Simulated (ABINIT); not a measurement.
NaMgF3 (Pm-3m), treated twice.

Symmetry: Pm-3m, No. 221, cubic system. The conventional cell has a = 3.951 Å, b = 3.951 Å, c = 3.951 Å, α = 90.00°, β = 90.00°, γ = 90.00°. Nearest to Na lie 12 F at 2.79 Å. Nearest to Mg lie 6 F at 1.98 Å. F has 2 Mg at 1.98 Å and 4 Na at 2.79 Å nearest. Farther neighbours and most contacts between anions are not listed.

```xyz
5
Lattice="3.9508 0.0000 0.0000 0.0000 3.9508 0.0000 0.0000 0.0000 3.9508" Properties=species:S:1:pos:R:3 pbc="T T T"
Na    0.0000    0.0000    0.0000
Mg    1.9754    1.9754    1.9754
F     1.9754    1.9754    0.0000
F     1.9754    0.0000    1.9754
F     0.0000    1.9754    1.9754
```

The cell and positions are those that the Materials Project relaxed with its own functionals (PBE, PBE+U or r2SCAN), kept fixed.

The first (ABINIT, G0W0 on LDA, norm-conserving files, 2×2×2 mesh, 60 bands, screening to 106.1 eV, Godby-Needs plasmon pole) moved the gap on the mesh from 5.65 eV to 10.15 eV.

Q: What gap does the second give (ABINIT, evGW on LDA, norm-conserving files, 2×2×2 mesh, 60 bands, screening to 106.1 eV, Godby-Needs plasmon pole, carried to self-consistency)?

11.76 eV, that is +1.61 eV from the first. Updating W too weakens the screening and widens the gap further.

The 2×2×2 mesh is coarse for this cell, which bears on the long-range parts of exchange and screening.

This is the ideal cubic cell; many perovskites, halides above all, are cubic only on average, and local tilts or off-centring can widen the gap.

Wall times in the study that this comes from, which may hold more runs than are used here (ABINIT, LDA, NaMgF3, 5 atoms, cutoff 38 Ha), all on 4 MPI ranks of Arm Neoverse V1, shared host:

| run | k-mesh | bands | screening cutoff | frequencies | runs | wall time |
| --- | --- | --- | --- | --- | --- | --- |
| SCF | 6×6×6 | – | – | – | 1 | 27 s |
| states at fixed density | 2×2×2 | 66 | – | – | 1 | 8.2 s |
| screening | 2×2×2 | 60 | 3.9 Ha | plasmon pole | 1 | 5.8 s |
| G0W0 self-energy | 2×2×2 | 60 | 3.9 Ha | plasmon pole | 1 | 4.4 s |
| screening, one cycle | 2×2×2 | 60 | 3.9 Ha | plasmon pole | 6 | 3.8 to 4.8 s each |
| evGW self-energy, one cycle | 2×2×2 | 60 | 3.9 Ha | plasmon pole | 4 | 11 to 12 s each |

Each time is that of one step. Some steps read the files of earlier runs, which need not all be listed here.

[Paths, hosts, dates, memory and timing lines, banners, echoed tables and standing remarks are left out of the program output.]

[Logs are printed without paths, hosts, clocks, repeated set-up lines and the standing remarks that a program may print on its own settings, such as how far it seeks lower states.]

[Runs of the session that timed out or met a known fault of the program may be left out.]

[Hosts, paths, dates, database ids (printed as entryN), source tags and the programs' standing remarks are cut or masked in the printed files.]

[G0W0 gaps are taken among the corrected bands and points alone; a level outside them can change the order at an edge.]

[Where the unnamed code stands beside ABINIT at settings called matched, ABINIT's density can come from a denser mesh and the files from another edition; pairs whose starting gaps differed by over 0.03 eV were left out, so agreement reads better than it is.]
